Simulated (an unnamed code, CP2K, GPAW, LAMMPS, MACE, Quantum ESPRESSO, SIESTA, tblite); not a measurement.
## Amorphous 29Ga2O3-71GeO2 (mol %) (86 atoms): runs against a plane-wave reference

Density of this cell: 3.71 g/cm³. The cell holds 86 atoms: 14 Ga, 17 Ge and 55 O. Cell: a = 11.142 Å, b = 11.142 Å, c = 11.142 Å, α = 90.0°, β = 90.0°, γ = 90.0°. 86 atoms (14 Fe, 17 Ge, 55 O) placed at random at 3.54 g/cm³, melted at 5000 K for 10 ps at fixed volume with the Morse and Coulomb pair potential with partial charges (Pedone, Malavasi, Menziani, Cormack and Segre, J. Phys. Chem. B 110, 11780 (2006)). Quenched from 5000 K to 300 K at 100 K/ps and fixed volume, held 5 ps, then minimised at fixed cell. Then Fe was replaced by Ga and the cell scaled by 1.006 (the potential has no terms for the new elements, so the cell is a start for a DFT relaxation).

Geometry: as in the input.

The reference, a calculation:

| Property | Result |
| --- | --- |
| method | Kohn-Sham DFT, PBE, PAW, plane waves (unnamed code); cutoff 420 eV, Γ point, fermi-dirac smearing of 0.05 eV; PAW set soft_2 |
| r.m.s. force component | 0.88 eV/Å |
| longest force | 2.697 eV/Å |
| pressure | -2.413 GPa |
| gap (highest filled to lowest empty level) | 1.106 eV |
| SCF cycles | 9 |
| time | 24 s on 4 threads of Arm Neoverse V2, shared host |
| CPU time | 88 s |

Q: Estimate the differences from the reference of each run.
- CP2K PBE, DZVP-MOLOPT-SR, 800/50 Ry, diagonalisation (CP2K 2026.2; 2 threads)
- tblite GFN1-xTB (tblite 0.8.0; 1 thread)
- QE PBE, sssp-1.3.0-efficiency, 60/480 Ry (Quantum ESPRESSO 7.5; 4 MPI ranks)
- SIESTA PBE, SZP, shift 0.01 Ry, mesh 500 Ry (SIESTA 5.4.2; 2 MPI ranks)
- MACE MP-0b2 small potential (MACE MP-0b2 small; 1 thread)
- GPAW PBE, plane waves 500 eV (GPAW 26.7.0; 2 MPI ranks)
- CP2K PBE, DZVP-MOLOPT-SR, 280/50 Ry, diagonalisation (CP2K 2026.2; 2 threads)
- SIESTA PBE, TZP, shift 0.01 Ry, mesh 500 Ry (SIESTA 5.4.2; 4 MPI ranks)
- MACE MPA-0 medium potential (MACE MPA-0 medium; 1 thread)
- GPAW PBE, LCAO dzp, h 0.18 Å (GPAW 26.7.0; 1 thread)

Differences are against the plane-wave reference, forces as r.m.s. over components; share is that over the reference's r.m.s. force, slope the least-squares factor from reference forces to these. Total energies of different programs have different zeros and aren't compared.

| run | Δ force, r.m.s. (meV/Å) | share (%) | slope | Δ pressure (GPa) | Δ gap (eV) | cores | CPU time | memory (GiB) |
| --- | --- | --- | --- | --- | --- | --- | --- | --- |
| reference | - | - | - | - | - | 4 | 88 s | 2.0 |
| CP2K PBE, DZVP-MOLOPT-SR, 800/50 Ry, diagonalisation | 66.9 | 7.60 | 1.007 | 0.824 | -0.0709 | 2 | - | - |
| tblite GFN1-xTB | 544 | 61.9 | 0.497 | -0.831 | - | 1 | - | - |
| QE PBE, sssp-1.3.0-efficiency, 60/480 Ry | 27.9 | 3.17 | 0.977 | -0.407 | -0.0096 | 4 | - | - |
| SIESTA PBE, SZP, shift 0.01 Ry, mesh 500 Ry (coarse) | 396 | 45.0 | 1.347 | 5.47 | -0.170 | 2 | - | - |
| MACE MP-0b2 small potential | 130 | 14.7 | 0.925 | -0.315 | - | 1 | - | - |
| GPAW PBE, plane waves 500 eV | 182 | 20.7 | 1.056 | -10.7 | -0.0576 | 2 | - | - |
| CP2K PBE, DZVP-MOLOPT-SR, 280/50 Ry, diagonalisation (coarse) | 1141 | 130 | 1.035 | 1.79 | -0.0765 | 2 | - | - |
| SIESTA PBE, TZP, shift 0.01 Ry, mesh 500 Ry | 241 | 27.4 | 1.219 | 2.45 | -0.133 | 4 | - | - |
| MACE MPA-0 medium potential | 94.5 | 10.7 | 0.946 | 0.0579 | - | 1 | - | - |
| GPAW PBE, LCAO dzp, h 0.18 Å | 352 | 40.0 | 1.165 | - | -0.120 | 1 | - | - |

Rows marked coarse were listed beforehand as settings not expected to be converged; some can still land near the reference.

CPU time is summed over cores on a shared host, where runs went side by side, so it is rough.

PBE on plane waves or a grid with other potentials, cutoffs or grids, coarse settings apart, differs from the reference by 3.2 % (QE PBE, sssp-1.3.0-efficiency, 60/480 Ry) to 21 % (GPAW PBE, plane waves 500 eV) of the r.m.s. force; this holds the reference's own error, so differences of a few per cent don't tell which side is nearer the exact PBE result (QE's 60 Ry are 816 eV, against the reference's 420 eV). GPAW PBE, plane waves 500 eV stands apart from the other plane-wave or grid runs, so its own grid or potentials are the likelier cause. The PBE runs in local orbitals, coarse settings apart, differ by 7.6 % (CP2K PBE, DZVP-MOLOPT-SR, 800/50 Ry, diagonalisation) to 40 % (GPAW PBE, LCAO dzp, h 0.18 Å); basis, grid and potentials can all enter. Tight binding differs by 62 % (tblite GFN1-xTB); it is another model, with fitted parameters of its own, and the xTB methods hold dispersion. Periodic xTB results under one method name differ between programs and library versions. Machine-learned potentials mimic data converged in k, so the reference's own k-point error enters their differences. The network of bonds at the start is that of the classical potential that made the cell, and needn't be the one that DFT or experiment would give. The electronic-structure runs sample only Γ, in a cell whose shortest periodic width is 11 Å.

[Hosts, paths, dates, database ids (printed as entryN), source tags and the programs' standing remarks are cut or masked in the printed files.]
